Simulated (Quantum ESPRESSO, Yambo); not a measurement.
Four G0W0 runs on BN (R3m).

```xyz
2
Lattice="1.2511 0.7223 3.3729 -1.2511 0.7223 3.3729 0.0000 -1.4447 3.3729" Properties=species:S:1:pos:R:3 pbc="T T T"
B     0.0000    0.0000   10.1155
N     0.0000    0.0000    3.3672
```

The cell and positions are those that the Materials Project relaxed with its own functionals (PBE, PBE+U or r2SCAN), kept fixed. This is not the form that BN usually takes at ambient conditions.

Program: Yambo 5.3.0; LDA start, 4×4×4 mesh, Godby-Needs plasmon pole.

```csv
bands,screening cutoff (eV),gap on the mesh (eV)
58,210.9,6.433
219,210.9,6.517
58,353.7,6.444
```

**Question.** If the two steps added up, what gap would 219 bands at 353.7 eV give? Do they add up?

From the first row, the second adds +0.084 eV and the third +0.011 eV, so the sum predicts 6.433 +0.084 +0.011 = 6.528 eV. The run gave 6.564 eV, +0.036 eV from that. They don't add up: at the higher cutoff the same bands are worth +0.120 eV. High empty states act through short-wavelength screening, so a band sum at a low cutoff levels off early.

Limits: not at the basis limit; coarse k mesh.

Wall times in the study that this comes from, which may hold more runs than are used here (LDA, BN, 2 atoms, cutoff 72 Ry), all on 4 MPI ranks of Arm Neoverse V1, shared host:

| program | run | k-mesh | bands | wall time |
| --- | --- | --- | --- | --- |
| Quantum ESPRESSO's pw.x | SCF | 10×10×10 | – | 8.4 s |
| Quantum ESPRESSO's pw.x | states at fixed density | 4×4×4 | 219 | 17 s |

Each time is that of one step. Some steps read the files of earlier runs, which need not all be listed here.

[Paths, hosts, dates, memory and timing lines, banners, echoed tables and standing remarks are left out of the program output.]

[Logs are printed without paths, hosts, clocks, repeated set-up lines and the standing remarks that a program may print on its own settings, such as how far it seeks lower states.]

[Runs of the session that timed out or met a known fault of the program may be left out.]

[Hosts, paths, dates, database ids (printed as entryN), source tags and the programs' standing remarks are cut or masked in the printed files.]

[This study's Quantum ESPRESSO runs used version 7.5.]
